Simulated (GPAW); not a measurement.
The S K edge of atom 3 in BaS3 (P-42_1m), with 1 S at 2.07 Å, 2 Ba at 3.25 Å, 2 Ba at 3.38 Å, 2 S at 3.43 to 3.50 Å and 5 S at 3.56 to 3.62 Å (12-fold, site symmetry m), was computed in 2 ways: full core hole (charged cell) and no core hole. Program and functional: GPAW, LDA, Gaussian full width 0.9 eV up to 4 eV, rising linearly to 3.5 eV at 25 eV; cells of 8 and 16 atoms (the run without a hole in the smaller).

Each run is counted from its own lowest empty level or Fermi level and scaled to a mean of 1 over its first 20 eV.

| E (eV) | run 1 | run 2 |
| --- | --- | --- |
| -2.0 | 0.00 | 0.00 |
| -1.5 | 0.00 | 0.00 |
| -1.0 | 0.00 | 0.03 |
| -0.5 | 0.05 | 0.63 |
| 0.0 | 0.43 | 2.78 |
| 0.5 | 1.36 | 2.43 |
| 1.0 | 2.01 | 0.75 |
| 1.5 | 1.80 | 0.81 |
| 2.0 | 1.10 | 0.63 |
| 2.5 | 0.60 | 0.43 |
| 3.0 | 0.70 | 0.48 |
| 3.5 | 1.23 | 0.85 |
| 4.0 | 1.61 | 1.36 |
| 4.5 | 1.54 | 1.59 |
| 5.0 | 1.35 | 1.43 |
| 5.5 | 1.14 | 1.18 |
| 6.0 | 0.98 | 0.93 |
| 6.5 | 0.89 | 0.85 |
| 7.0 | 0.91 | 0.88 |
| 7.5 | 0.95 | 0.95 |
| 8.0 | 0.97 | 0.98 |
| 8.5 | 0.95 | 0.95 |
| 9.0 | 0.89 | 0.92 |
| 9.5 | 0.85 | 0.89 |
| 10.0 | 0.84 | 0.87 |
| 10.5 | 0.86 | 0.88 |
| 11.0 | 0.87 | 0.89 |
| 11.5 | 0.86 | 0.89 |
| 12.0 | 0.83 | 0.88 |
| 12.5 | 0.81 | 0.86 |
| 13.0 | 0.79 | 0.86 |
| 13.5 | 0.77 | 0.85 |
| 14.0 | 0.76 | 0.85 |
| 14.5 | 0.77 | 0.85 |
| 15.0 | 0.80 | 0.88 |
| 15.5 | 0.84 | 0.92 |
| 16.0 | 0.89 | 0.97 |
| 16.5 | 0.93 | 1.03 |
| 17.0 | 0.96 | 1.07 |
| 17.5 | 0.98 | 1.09 |
| 18.0 | 0.98 | 1.09 |
| 18.5 | 0.97 | 1.07 |
| 19.0 | 0.96 | 1.04 |
| 19.5 | 0.93 | 1.00 |
| 20.0 | 0.90 | 0.95 |
| 20.5 | 0.86 | 0.91 |
| 21.0 | 0.83 | 0.87 |
| 21.5 | 0.80 | 0.84 |
| 22.0 | 0.76 | 0.81 |
| 22.5 | 0.74 | 0.79 |
| 23.0 | 0.71 | 0.78 |
| 23.5 | 0.70 | 0.76 |
| 24.0 | 0.69 | 0.76 |
| 24.5 | 0.69 | 0.77 |
| 25.0 | 0.70 | 0.78 |
| 25.5 | 0.72 | 0.81 |
| 26.0 | 0.74 | 0.84 |
| 26.5 | 0.77 | 0.87 |
| 27.0 | 0.80 | 0.90 |
| 27.5 | 0.82 | 0.92 |
| 28.0 | 0.83 | 0.93 |
| 28.5 | 0.82 | 0.93 |
| 29.0 | 0.80 | 0.91 |
| 29.5 | 0.77 | 0.88 |
| 30.0 | 0.74 | 0.85 |

Q: Which run is which?

Run 1: no core hole (area from −2 to 6 eV 7.7, main maxima 1.1 eV (2.03), 4.1 eV (1.62), 8.0 eV (0.97) and 17.9 eV (0.98)). Run 2: full core hole (charged cell) (area from −2 to 6 eV 7.9, main maxima 0.2 eV (3.19), 4.5 eV (1.59), 8.0 eV (0.98) and 17.8 eV (1.09)). With each curve scaled to its own mean, the area from −2 to 6 eV with the hole is 7.9 against 7.7, and the centre of weight from −1 to 20 eV moves by -0.0 eV (first and strongest maxima below 20 eV: 1.1 eV (2.03), 4.1 eV (1.62) and 17.9 eV (0.98) without the hole, 0.2 eV (3.19), 4.5 eV (1.59) and 17.8 eV (1.09) with it); the shape changes all the same, by 46 % r.m.s.

Wall times of the underlying runs (GPAW, LDA, BaS3, cutoff 430 eV), all on 4 MPI ranks of Arm Neoverse V2, shared host:

| run | atoms | k-mesh | spectrum's k-mesh | empty bands | core hole | wall time |
| --- | --- | --- | --- | --- | --- | --- |
| SCF | 8 | 4×4×6 | – | – | – | 38 s |
| core-level spectrum | 8 | 4×4×6 | 4×4×5 | 124 | – | 3.4 min |
| core-level spectrum | 16 | 3×3×3 | 4×4×4 | 244 | FCH | 16 min |

[Hosts, paths, dates, database ids (printed as entryN), source tags and the programs' standing remarks are cut or masked in the printed files.]

[Lists of maxima count a maximum above −3 eV only where it reaches 4 % of the highest in the window and stands out from its surroundings by 2 % of it (1.5 % where it reaches 55 %); shoulders and weaker maxima are passed over, and of the rest the first, up to two pre-edge ones and the few strongest are named.]
